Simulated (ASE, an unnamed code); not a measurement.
# H15W3C3S4N3 (P-1) (56 atoms): cheaper and dearer calculations compared

Aim: see how far forces, energy, pressure and gap of H15W3C3S4N3 (P-1) (56 atoms) move when the settings change, and what each change costs. A setting counts as converged where the r.m.s. difference of forces stays under 1 % of the r.m.s. force.

Main program and level: unnamed code; Kohn-Sham DFT, PBE+D4, PAW (set soft_2), plane waves.

Most raw output is cut from this account.

## Step 1: The structure

The cell holds 56 atoms: 30 H, 6 W, 6 C, 8 S and 6 N. Cell: a = 9.085 Å, b = 9.160 Å, c = 9.566 Å, α = 103.7°, β = 116.6°, γ = 106.3°. It derives from H15W3C3S4N3 (P-1), repeated 1×1×1. H15W3C3S4N3, space group P-1, structure from the Crystallography Open Database, 1 x 1 x 1 conventional cells; positions as listed; bonds to H set to neutron lengths (C-H 1.089, N-H 1.015, O-H 0.983, B-H 1.19 Å) where the listed ones are shorter.

As a file:

```xyz
56
Lattice="9.0847 0.0000 0.0000 -2.5656 8.7936 0.0000 -4.2866 -3.6161 7.7497" Properties=species:S:1:pos:R:3 pbc="T T T"
H    -2.5265    3.0871    2.8284
H     4.7591    2.0904    4.9213
H     5.0118    2.7043    2.4787
H    -2.7792    2.4732    5.2710
H    -0.8275    5.1886    7.5038
H     3.0600   -0.0112    0.2459
H     3.3171   -3.1891    7.6481
H    -1.0846    8.3666    0.1016
H    -0.0026    5.6802    4.0484
H     2.2351   -0.5028    3.7013
H     0.1142    6.2160    2.5097
H     2.1183   -1.0385    5.2400
H     6.3831    2.3183    0.6048
H    -4.1505    2.8592    7.1449
H     6.9052    4.0169    0.6615
H    -4.6726    1.1606    7.0882
H     5.2147    3.6177    0.2753
H    -2.9822    1.5598    7.4744
H     0.4353    4.2987    5.7071
H     1.7973    0.8788    2.0426
H    -0.2503    3.0079    6.7204
H     2.4828    2.1696    1.0293
H     1.4628    3.4563    6.8883
H     0.7697    1.7212    0.8614
H    -0.7038    4.0063    2.5562
H     2.9364    1.1712    5.1935
H     0.7650    3.5097    3.4279
H     1.4676    1.6678    4.3218
H     0.8797    4.0908    1.7514
H     1.3528    1.0866    5.9983
W     5.0467    5.3661    3.1930
W    -2.8142   -0.1886    4.5567
W     4.3789    7.7013    2.1348
W    -2.1463   -2.5238    5.6149
W     2.6220    6.3592    3.6058
W    -0.3895   -1.1817    4.1439
C     6.0836    3.3321    0.8664
C    -3.8510    1.8454    6.8833
C     0.4602    3.8327    6.6911
C     1.7724    1.3448    1.0586
C     0.3566    4.2084    2.6992
C     1.8759    0.9691    5.0505
S     4.6929   -0.2009    2.6450
S    -2.4604    5.3784    5.1047
S     3.3774    5.5836    1.4236
S    -1.1449   -0.4061    6.3261
S    -2.4374    6.7535    1.9033
S     4.6700   -1.5760    5.8464
S     3.3983    4.2460    4.6180
S    -1.1657    0.9315    3.1316
N     5.7415    3.3884    2.3063
N    -3.5090    1.7891    5.4434
N     0.0982    4.8307    7.7164
N     2.1343    0.3467    0.0333
N     0.5324    5.5901    3.1905
N     1.7002   -0.4126    4.5591
```

Limits known from the start: The main run has no spin polarisation, so moments on W can't form in it, and no Hubbard term. The levels lack spin–orbit coupling, which is large for the heavy elements here.

## Step 2: Plane-wave single point

This run is the reference for what follows, at a cutoff of 420 eV.

The input, input.yaml:

```yaml
crystal:
  lattice:
    - [9.0847, 0.0, 0.0]
    - [-2.56559, 8.79358, 0.0]
    - [-4.28655, -3.61609, 7.74969]
  atoms:
    - { symbol: H, position: [0.03563, 0.50114, 0.36497] }
    - { symbol: H, position: [0.96437, 0.49886, 0.63503] }
    - { symbol: H, position: [0.82658, 0.43906, 0.31984] }
    - { symbol: H, position: [0.17342, 0.56094, 0.68016] }
    [... 46 atom lines left out ...]
    - { symbol: "N", position: [0.9158, 0.5077, 0.2976] }
    - { symbol: "N", position: [0.0842, 0.4923, 0.7024] }
    - { symbol: "N", position: [0.7514, 0.9588, 0.9957] }
    - { symbol: "N", position: [0.2486, 0.0412, 0.0043] }
    - { symbol: "N", position: [0.4802, 0.805, 0.4117] }
    - { symbol: "N", position: [0.5198, 0.195, 0.5883] }
kpoints:
  mp_grid: { grid: [2, 2, 2] }
hamiltonian:
  xc: pbe
  dispersion: d4
scf:
  occupations: { method: gaussian, width: 0.025 }
output:
  forces: true
  stress: true
  populations: intrinsic
  dos:
    method: { smearing: { sigma: 0.1 } }
    de: 0.1
    projected: { site_lists: { C: [C], H: [H], "N": ["N"], S: [S], W: [W] } }
  eigenvalues: true
  write_density: true
  write_potential: true
  volumetric_format: npy
```

Command:

```console
dft run input.yaml --threads 4 --pin off --max-ram 8192MiB --backend cpu --events-out ev --progress --plain --runs-dir out
```

Wall time 21 s (4 threads of Intel Xeon Platinum 8488C (Sapphire Rapids), shared host); peak memory 2.5 GiB.

Numbers from this run:

```yaml
free_energy: -73834.7291 eV
free_energy_per_atom: -1318.4773 eV/atom
scf_cycles: 11
pressure: 1.484 GPa
r_m_s_force_component: 0.2201 eV/Å
longest_force: 0.7524 eV/Å
fermi_energy: 5.411 eV
spacing_of_highest_filled_and_lowest_empty_level: 0.5303 eV
```

The r.m.s. force component of 0.22 eV/Å and the pressure of 1.5 GPa set the scale for the differences below.

## Step 3: Support functions medium

The cell is solved in localised support functions. The level medium gives here a grid of 48×48×48 points and a radius of 3.47 Å.

This step: Kohn-Sham DFT, PBE+D4, PAW (set soft_2), localised support functions (medium) (unnamed code).

input.yaml, the sections that differ from step 2:

```yaml
scf:
  occupations: { method: gaussian, width: 0.025 }
  eigensolver: { kind: { support_functions: { accuracy: medium } } }
  max_iter: 150
output:
  forces: true
  stress: true
# crystal, kpoints, hamiltonian: as in step 2
```

Wall time 70 s (4 threads); peak memory 1.4 GiB; 4.4 min of CPU time.

The program notes that the band table was not solved further than the SCF left it and it switched symmetry off.

Keys that differ from the reference: support_functions.accuracy = "medium" and scf.max_iter = 150.

Forces differ from the reference by 6.7 meV/Å r.m.s., 3.0 % of their size, over a tolerance of 1 %; the energy by -3.0 meV/atom and the pressure by -0.025 GPa. It took 70 s and 13 cycles; the reference's time can't be set against it, since the two runs asked for unlike analyses.

## Step 4: Functional RPBE+D4

This functional strengthens the gradient correction of exchange, which tends to weaken binding against PBE. Besides, the parameters of the dispersion term change with the functional.

This step: Kohn-Sham DFT, RPBE+D4, PAW (set soft_2), plane waves (unnamed code).

input.yaml, the sections that differ from step 3:

```yaml
hamiltonian:
  xc: rpbe
  dispersion: d4
scf:
  occupations: { method: gaussian, width: 0.025 }
output:
  forces: true
  stress: true
  populations: true
  dos:
    method: { smearing: { sigma: 0.08 } }
    de: 0.1
    projected: { site_lists: { C: [C], H: [H], "N": ["N"], S: [S], W: [W] } }
  eigenvalues: true
# crystal, kpoints: as in step 3
```

Elapsed: 15 s, on 4 threads; peak memory 2.5 GiB.

Forces differ from the reference by 64 meV/Å r.m.s., 29 % of their size; the pressure by -0.16 GPa and the gap by +0.015 eV.

## Step 5: Spin polarised

Spin is switched on, but no starting moments are typed.

This step: Kohn-Sham DFT, PBE+D4, PAW (set soft_2), plane waves (unnamed code).

input.yaml, the sections that differ from step 4:

```yaml
hamiltonian:
  xc: pbe
  dispersion: d4
scf:
  occupations: { method: gaussian, width: 0.025 }
  lower_state_search: "off"
output:
  forces: true
  stress: true
  populations: true
  dos:
    method: { smearing: { sigma: 0.15 } }
    de: 0.1
    projected: { site_lists: { C: [C], H: [H], "N": ["N"], S: [S], W: [W] } }
  eigenvalues: true
magnetization:
  spin_polarized: true
# crystal, kpoints: as in step 4
```

Wall time 25 s (4 threads); peak memory 3 GiB; 95 s of CPU time.

The program notes that spin was on with no starting moments.

Keys that differ from the reference: magnetization.spin_polarized = true and scf.lower_state_search = "off".

Forces differ from the reference by 0.02 meV/Å r.m.s., 0.0092 % of their size. The run ended on the unpolarised solution; from a start without moments that doesn't show that none is preferred.

The run gave:

```
free energy                                      : -73834.7291 eV
free energy per atom                             : -1318.4773 eV/atom
SCF cycles                                       : 16
pressure                                         : 1.484 GPa
r.m.s. force component                           : 0.2201 eV/Å
longest force                                    : 0.7523 eV/Å
Fermi energy                                     : 5.411 eV
gap (highest filled to lowest empty level) : 0.5303 eV
spilling of the projection                       : 0.009568
```

Length of the force by element:

```csv
element,coordination,atoms,mean length of the force (eV/Å),spread,least,most
C,all,6,0.289,0.0169,0.269,0.310
H,all,30,0.317,0.144,0.121,0.551
N,all,6,0.723,0.0311,0.680,0.752
S,all,8,0.301,0.0302,0.267,0.339
W,all,6,0.125,0.0802,0.0377,0.231
```

Löwdin charges by element (they lack the spilled electrons, 0.037 e an atom on average):

```csv
element,coordination,atoms,mean charge (e),spread,least,most
C,all,6,-0.332,0.006,-0.338,-0.324
H,all,30,0.234,0.0586,0.168,0.313
N,all,6,-0.478,0.0035,-0.483,-0.475
S,all,8,-0.414,0.0437,-0.464,-0.347
W,all,6,0.536,0.0024,0.532,0.538
```

Density of states as counts of states in windows of 1 eV (from the Fermi level), total and the larger projections:

```csv
from (eV),to (eV),total up,total down,W d,S p,H s,N p,C p
-14,-13,2.2,2.2,0.2,0.0,0.8,0.4,0.1
-13,-12,11.8,11.8,1.4,0.1,3.5,1.6,0.3
-12,-10,0.0,0.0,0.0,0.0,0.0,0.0,0.0
-10,-9,5.0,5.0,0.1,0.1,2.7,5.5,1.3
-9,-8,1.0,1.0,0.0,0.0,0.6,1.1,0.3
-8,-7,6.3,6.3,0.3,0.2,2.5,4.7,4.5
-7,-6,5.6,5.6,0.3,0.2,2.1,3.8,4.4
-6,-5,8.8,8.8,1.8,2.6,5.1,1.3,5.7
-5,-4,9.0,9.0,5.2,7.4,1.0,1.3,1.1
-4,-3,7.3,7.3,2.9,4.9,1.3,3.8,1.1
-3,-2,8.3,8.3,2.9,11.6,0.2,0.8,0.2
-2,-1,3.6,3.6,0.8,5.8,0.0,0.2,0.0
-1,0,9.0,9.0,13.3,3.6,0.2,0.4,0.1
0,1,2.0,2.0,2.6,1.1,0.1,0.0,0.0
1,2,0.0,0.0,0.0,0.0,0.0,0.0,0.0
2,3,0.2,0.2,0.2,0.0,0.1,0.0,0.0
3,4,14.7,14.7,17.0,3.9,2.3,0.5,0.5
4,5,6.7,6.7,4.6,1.7,2.0,0.5,0.5
```

Between -26 and -14 eV lie 12 more states.

The stored curve holds about 168 of the 216 electrons; the rest, give or take the few that broadening carries across the Fermi level, lie in deeper levels below its range.

The levels nearest the highest filled one (over half full), pooled over k-points and spins:

```csv
level less the highest filled one (eV),occupation
-0.0057,1
-0.0057,1
-9.0e-4,1
-9.0e-4,1
0,1
0,1
0.530,0
0.530,0
0.557,0
0.557,0
0.567,0
0.567,0
```

## Step 6: Dispersion off

The dispersion term is taken out, to show its share in the forces. Such a term doesn't depend on the density, so the levels stay.

This step: Kohn-Sham DFT, PBE, PAW (set soft_2), plane waves (unnamed code).

input.yaml, the sections that differ from step 5:

```yaml
hamiltonian:
  xc: pbe
scf:
  occupations: { method: gaussian, width: 0.025 }
output:
  forces: true
  stress: true
  populations: true
  dos:
    method: { smearing: { sigma: 0.08 } }
    de: 0.1
    projected: { site_lists: { C: [C], H: [H], "N": ["N"], S: [S], W: [W] } }
  eigenvalues: true
# crystal, kpoints: as in step 5
# magnetization: removed
```

The job ended after 14 s (4 threads; peak memory 2.5 GiB; 56 s of CPU time).

Forces differ from the reference by 11 meV/Å r.m.s., 5.1 % of their size; the pressure by +1.7 GPa.

## Step 7: Cutoff 250 eV

A lower cutoff means fewer plane waves; the question is what that does to the forces. It goes from 420 to 250 eV.

This step: Kohn-Sham DFT, PBE+D4, PAW (set soft_2), plane waves (unnamed code).

input.yaml, the sections that differ from step 6:

```yaml
hamiltonian:
  xc: pbe
  dispersion: d4
output:
  forces: true
  stress: true
  populations: intrinsic
  dos:
    method: { smearing: { sigma: 0.1 } }
    de: 0.1
    projected: { site_lists: { C: [C], H: [H], "N": ["N"], S: [S], W: [W] } }
  eigenvalues: true
basis:
  ecutwfc: "250 eV"
# crystal, kpoints, scf: as in step 6
```

It took 7.5 s on 4 threads; peak memory 1.4 GiB.

The program notes that the cutoff lies under the one recommended for these potentials.

Forces differ from the reference by 194 meV/Å r.m.s., 88 % of their size, far over a tolerance of 1 %; the energy by +280 meV/atom and the pressure by +1.1 GPa. The setting is coarser than the default on purpose.

## Step 8: Own harder PAW set (870 eV)

The potentials are swapped, which tests an error that a higher cutoff doesn't remove. The valence count goes from 216 to 300 electrons, so the frozen core changes too. Besides, the cutoff goes from 420 to 870 eV.

This step: Kohn-Sham DFT, PBE+D4, PAW (dft set), plane waves (unnamed code).

input.yaml, the sections that differ from step 7:

```yaml
hamiltonian:
  xc: pbe
  dispersion: d4
  pseudopotentials: { kind: paw, source: dft }
output:
  forces: true
  stress: true
  populations: true
  dos:
    method: { smearing: { sigma: 0.08 } }
    de: 0.1
    projected: { site_lists: { C: [C], H: [H], "N": ["N"], S: [S], W: [W] } }
  eigenvalues: true
# crystal, kpoints, scf: as in step 7
# basis: removed
```

Run time: 78 s. Hardware: 4 threads; peak memory 5.7 GiB; 5.1 min of CPU time.

The program notes that it cut back its work space to fit the memory limit.

Keys that differ from the reference: hamiltonian.pseudopotentials.kind = "paw" and hamiltonian.pseudopotentials.source = "dft".

Forces differ from the reference by 9.7 meV/Å r.m.s., 4.4 % of their size; the pressure by +0.032 GPa. It took 78 s and 13 cycles; the reference's time can't be set against it, since the two runs asked for unlike analyses.

## Step 9: Support functions high

With localised support functions most steps grow linearly with size, though the diagonalisation grows faster unless the density matrix is cut; this run measures error and cost at this size. The level high gives here a grid of 54×54×60 points and a radius of 4.16 Å.

This step: Kohn-Sham DFT, PBE+D4, PAW (set soft_2), localised support functions (high) (unnamed code).

input.yaml, the sections that differ from step 8:

```yaml
hamiltonian:
  xc: pbe
  dispersion: d4
scf:
  occupations: { method: gaussian, width: 0.025 }
  eigensolver: { kind: { support_functions: { accuracy: high } } }
  max_iter: 150
output:
  forces: true
  stress: true
# crystal, kpoints: as in step 8
```

Wall time 3 min (4 threads); peak memory 2.6 GiB.

Keys that differ from the reference: support_functions.accuracy = "high" and scf.max_iter = 150.

Forces differ from the reference by 6.3 meV/Å r.m.s., 2.8 % of their size, over a tolerance of 1 %; the energy by -3.1 meV/atom and the pressure by -0.037 GPa. It took 3 min and 17 cycles; the reference's time can't be set against it, since the two runs asked for unlike analyses.

## Step 10: Γ point alone

Γ alone is the cheapest sampling; it is sound only if the cell is large enough.

This step: Kohn-Sham DFT, PBE+D4, PAW (set soft_2), plane waves (unnamed code).

input.yaml, the sections that differ from step 9:

```yaml
kpoints:
  mp_grid: { grid: [1, 1, 1] }
scf:
  occupations: { method: gaussian, width: 0.025 }
output:
  forces: true
  stress: true
  populations: true
  dos:
    method: { smearing: { sigma: 0.08 } }
    de: 0.1
    projected: { site_lists: { C: [C], H: [H], "N": ["N"], S: [S], W: [W] } }
  eigenvalues: true
# crystal, hamiltonian: as in step 9
```

The job ended after 3.4 s (4 threads; peak memory 0.77 GiB; 12 s of CPU time).

Forces differ from the reference by 32 meV/Å r.m.s., 14 % of their size, far over a tolerance of 1 %; the energy by +4.1 meV/atom, the pressure by +0.024 GPa and the gap by +0.079 eV. The setting is coarser than the default on purpose.

## Step 11: A changed input

A doubtful change is made on purpose, to see how the program answers.

input.yaml, the sections that differ from step 10:

```yaml
scf:
  occupations: { method: gaussian, width: 0.025 }
  max_iter: 60
output:
  forces: true
# crystal, kpoints, hamiltonian: as in step 10
```

Elapsed: 2.5 s, on 4 threads; peak memory 0.77 GiB; 9 s of CPU time.

The SCF closed, but on a changed input, so its numbers are not taken as the system's.

The change made on purpose: kpoints.mp_grid.grid = [1, 1, 1].

How far it lies from the reference, the plane-wave single point:

* r.m.s. difference of force components: 31.71 meV/Å
* longest difference of force vectors: 122.4 meV/Å
* force difference over r.m.s. force: 14.4 %

## Step 12: All settings compared

Each row is set against the plane-wave reference (Kohn-Sham DFT, PBE+D4, PAW (set soft_2), plane waves; r.m.s. force component 0.220 eV/Å). Energies are set beside the reference only for runs with its functional, potentials and electron count. The program adds a Pulay correction for the finite basis to its stress, so pressure follows the cutoff otherwise than in a code without one. Times are for 4 threads of Intel Xeon Platinum 8488C (Sapphire Rapids), shared host. The reference's time includes the DOS and grids, which some other runs skip.

```csv
run,"Δ force, r.m.s. (meV/Å)",share of r.m.s. force (%),Δ energy (meV/atom),Δ pressure (GPa),Δ gap (eV),cycles,time,host memory (GiB)
reference,-,-,-,-,-,11,21 s,2.5
support functions medium,6.71,3.05,-3.03,-0.0251,0.001,13,70 s,1.4
functional RPBE+D4,63.7,29.0,-,-0.159,0.0147,11,15 s,2.5
spin polarised §,0.02,0.0092,0,-1.0e-4,0,16,25 s,3.0
dispersion off,11.1,5.06,-,1.74,0,11,14 s,2.5
cutoff 250 eV,194,88.3,280,1.08,-0.0014,11,7.5 s,1.4
own harder PAW set (870 eV),9.66,4.39,-,0.0322,0.002,13,78 s,5.7
support functions high,6.26,2.84,-3.07,-0.0368,1.0e-4,17,3 min,2.6
Γ point alone,31.7,14.4,4.14,0.0237,0.0785,11,3.4 s,0.77
```

§ No starting moments were typed, so this run doesn't test for magnetism.

(Part 1 of 2 ends here.)

[Logs are printed without paths, hosts, clocks, repeated set-up lines and the standing remarks that a program may print on its own settings, such as how far it seeks lower states.]

[Hosts, paths, dates, database ids (printed as entryN), source tags and the programs' standing remarks are cut or masked in the printed files.]
